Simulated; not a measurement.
# V4GaS8 (F-43m): from the cell to its phonons, part 3 of 3

The cell of V4GaS8 (F-43m) is at rest. What are its phonons? After the zone centre comes a 2×2×2 q mesh on a 6×6×6 k mesh.

DFT PBEsol, scalar-relativistic, plane waves, PAW; PAW set soft_1.

So far, highest frequency on the path or at a solved wavevector (cm⁻¹): step 3 (phonons on a q mesh) 462.

### 4. Another isotope, element Ga, natural mass 69.723 amu (continued)

The same force constants with the mass of Ga changed from 69.723 to 70.925 u (phonopy, no LO-TO term). Both lists are sorted by frequency; levels can cross, so a row need not hold one and the same mode. Modes under 3 cm⁻¹ are left out. Isotope shifts, by row, the first 40 of 60 rows:

```
       q  rank  natural mass (cm⁻¹)  changed mass (cm⁻¹)
   0 0 0     4                110.6                110.3
   0 0 0     5                110.6                110.3
   0 0 0     6                110.6                110.3
   0 0 0     7                150.1                150.1
   0 0 0     8                150.1                150.1
   0 0 0     9                150.1                150.1
   0 0 0    10                173.3                172.9
   0 0 0    11                173.3                172.9
   0 0 0    12                173.3                172.9
   0 0 0    13                196.6                196.6
   0 0 0    14                196.6                196.6
   0 0 0    15                234.5                234.5
   0 0 0    16                234.5                234.5
   0 0 0    17                234.5                234.5
   0 0 0    18                259.7                259.7
   0 0 0    19                259.7                259.7
   0 0 0    20                296.4                296.2
   0 0 0    21                296.4                296.2
   0 0 0    22                296.4                296.2
   0 0 0    23                326.6                326.6
   0 0 0    24                341.4                341.4
   0 0 0    25                341.4                341.4
   0 0 0    26                341.4                341.4
   0 0 0    27                346.6                346.6
   0 0 0    28                346.6                346.6
   0 0 0    29                346.6                346.6
   0 0 0    30                  350                  350
   0 0 0    31                  350                  350
   0 0 0    32                363.5                362.9
   0 0 0    33                363.5                362.9
   0 0 0    34                363.5                362.9
   0 0 0    35                392.8                392.8
   0 0 0    36                432.3                432.3
   0 0 0    37                454.1                454.1
   0 0 0    38                454.1                454.1
   0 0 0    39                454.1                454.1
0 0 -0.5     1                79.54                79.48
0 0 -0.5     2                79.54                79.48
0 0 -0.5     3                110.2                110.1
0 0 -0.5     4                110.2                110.1
```

A mode of this element alone would shift by -0.85 %. The highest zone-centre frequency without the field goes from 454.1 to 454.1 cm⁻¹ (+0.0 %). The product of the frequency ratios over all optical modes at Γ is 0.978; the product rule, (m/m′)^(3k/2) (M′/M)^(3/2) with k = 1 such atoms and M the mass of the cell, gives 0.978.

### 5. Another isotope, element S, natural mass 32.06 amu

The same for S, from 32.06 to 33.97 u.

The same force constants with the mass of S changed from 32.060 to 33.968 u (phonopy, no LO-TO term). Both lists are sorted by frequency; levels can cross, so a row need not hold one and the same mode. Modes under 3 cm⁻¹ are left out. Isotope shifts, by row, the first 40 of 60 rows:

```
       q  rank  natural mass (cm⁻¹)  changed mass (cm⁻¹)
   0 0 0     4                110.6                109.5
   0 0 0     5                110.6                109.5
   0 0 0     6                110.6                109.5
   0 0 0     7                150.1                147.7
   0 0 0     8                150.1                147.7
   0 0 0     9                150.1                147.7
   0 0 0    10                173.3                171.6
   0 0 0    11                173.3                171.6
   0 0 0    12                173.3                171.6
   0 0 0    13                196.6                194.4
   0 0 0    14                196.6                194.4
   0 0 0    15                234.5                227.8
   0 0 0    16                234.5                227.8
   0 0 0    17                234.5                227.8
   0 0 0    18                259.7                252.5
   0 0 0    19                259.7                252.5
   0 0 0    20                296.4                289.3
   0 0 0    21                296.4                289.3
   0 0 0    22                296.4                289.3
   0 0 0    23                326.6                323.8
   0 0 0    24                341.4                335.9
   0 0 0    25                341.4                335.9
   0 0 0    26                341.4                335.9
   0 0 0    27                346.6                342.3
   0 0 0    28                346.6                342.3
   0 0 0    29                346.6                342.3
   0 0 0    30                  350                343.7
   0 0 0    31                  350                343.7
   0 0 0    32                363.5                355.3
   0 0 0    33                363.5                355.3
   0 0 0    34                363.5                355.3
   0 0 0    35                392.8                382.2
   0 0 0    36                432.3                  423
   0 0 0    37                454.1                  446
   0 0 0    38                454.1                  446
   0 0 0    39                454.1                  446
0 0 -0.5     1                79.54                78.37
0 0 -0.5     2                79.54                78.37
0 0 -0.5     3                110.2                  109
0 0 -0.5     4                110.2                  109
```

A mode of this element alone would shift by -2.85 %. The highest zone-centre frequency without the field goes from 454.1 to 446.0 cm⁻¹ (-1.8 %). The product of the frequency ratios over all optical modes at Γ is 0.521; the product rule, (m/m′)^(3k/2) (M′/M)^(3/2) with k = 8 such atoms and M the mass of the cell, gives 0.521.

### 6. What came out

```yaml
space_group_within_0p01_a: F-43m
volume_per_atom: 16.5 Å³
electronic_character: no gap on this mesh
highest_optical_mode_at_the_zone_centre_no_lo_to_term: 454 cm⁻¹
lowest_optical_zone_centre_mode: 111 cm⁻¹
lowest_mode_on_the_q_mesh_acoustic_modes_at_gamma_apart: 79.5 cm⁻¹
highest_frequency_on_the_path_or_at_a_solved_wavevector: 462 cm⁻¹
zero_point_energy_per_atom: 49.5 meV
heat_capacity_at_300_k: 21.5 J/(mol atoms K)
vibrational_entropy_at_300_k: 23.4 J/(mol atoms K)
debye_temperature_second_moment: 536 K
imaginary_modes_on_the_2x2x2_q_mesh: none
```

The structure is a minimum as far as tested: no mode is imaginary at the 3 irreducible wavevectors of the 2×2×2 mesh, and the softest away from the acoustic zeros lies at 80 cm⁻¹. The optical modes at Γ span 111 to 454 cm⁻¹. On the path and the mesh, the widest gap between branches runs from 296 to 324 cm⁻¹. Some magnetic starts kept moments in single points, but the one carried on lost them, and the others were not relaxed, so the runs shown are non-magnetic; if the real compound is magnetic, its cell and modes can differ much. With no gap, or one that is small against the smearing, the frequencies hang on the k mesh and the smearing, most of all near Kohn anomalies. The phonon runs are without spin polarisation, although the cell has an odd electron count. The PAW files were made for PBE and serve the other functionals too. These are harmonic frequencies at zero temperature: anharmonic shifts, linewidths and thermal expansion are left out.

Measured cost of this study's runs, whether or not they are used above (V4GaS8, cutoff 420 eV), all on 1 × NVIDIA GB200 (shared by up to 2 runs) with 16 threads of Arm Neoverse V2, shared host:

| run | level | atoms | k-mesh | q-mesh | runs | wall time |
| --- | --- | --- | --- | --- | --- | --- |
| SCF | PBEsol, spin-polarised | 13 | 6×6×6 | – | 2 | 9.6 to 40 s each |
| SCF | PBEsol, spin-polarised | 26 | 6×6×6 | – | 1 | 11 s |
| SCF | PBEsol, spin-polarised | 26 | 4×4×4 | – | 1 | 73 s |
| SCF | PBEsol, spin-polarised | 13 | 4×4×4 | – | 1 | 2.5 s |
| cell relaxation | PBEsol, spin-polarised | 13 | 6×6×6 | – | 1 | 11 s |
| cell relaxation | PBEsol | 13 | 6×6×6 | – | 1 | 2.6 s |
| DFPT phonons | PBEsol | 13 | 6×6×6 | – | 1 | 5.4 s |
| DFPT phonons | PBEsol | 13 | 6×6×6 | 2×2×2 | 1 | 9.6 s |

[Logs are printed without paths, hosts, clocks, repeated set-up lines and the standing remarks that a program may print on its own settings, such as how far it seeks lower states.]

[Hosts, paths, dates, database ids (printed as entryN), source tags and the programs' standing remarks are cut or masked in the printed files.]
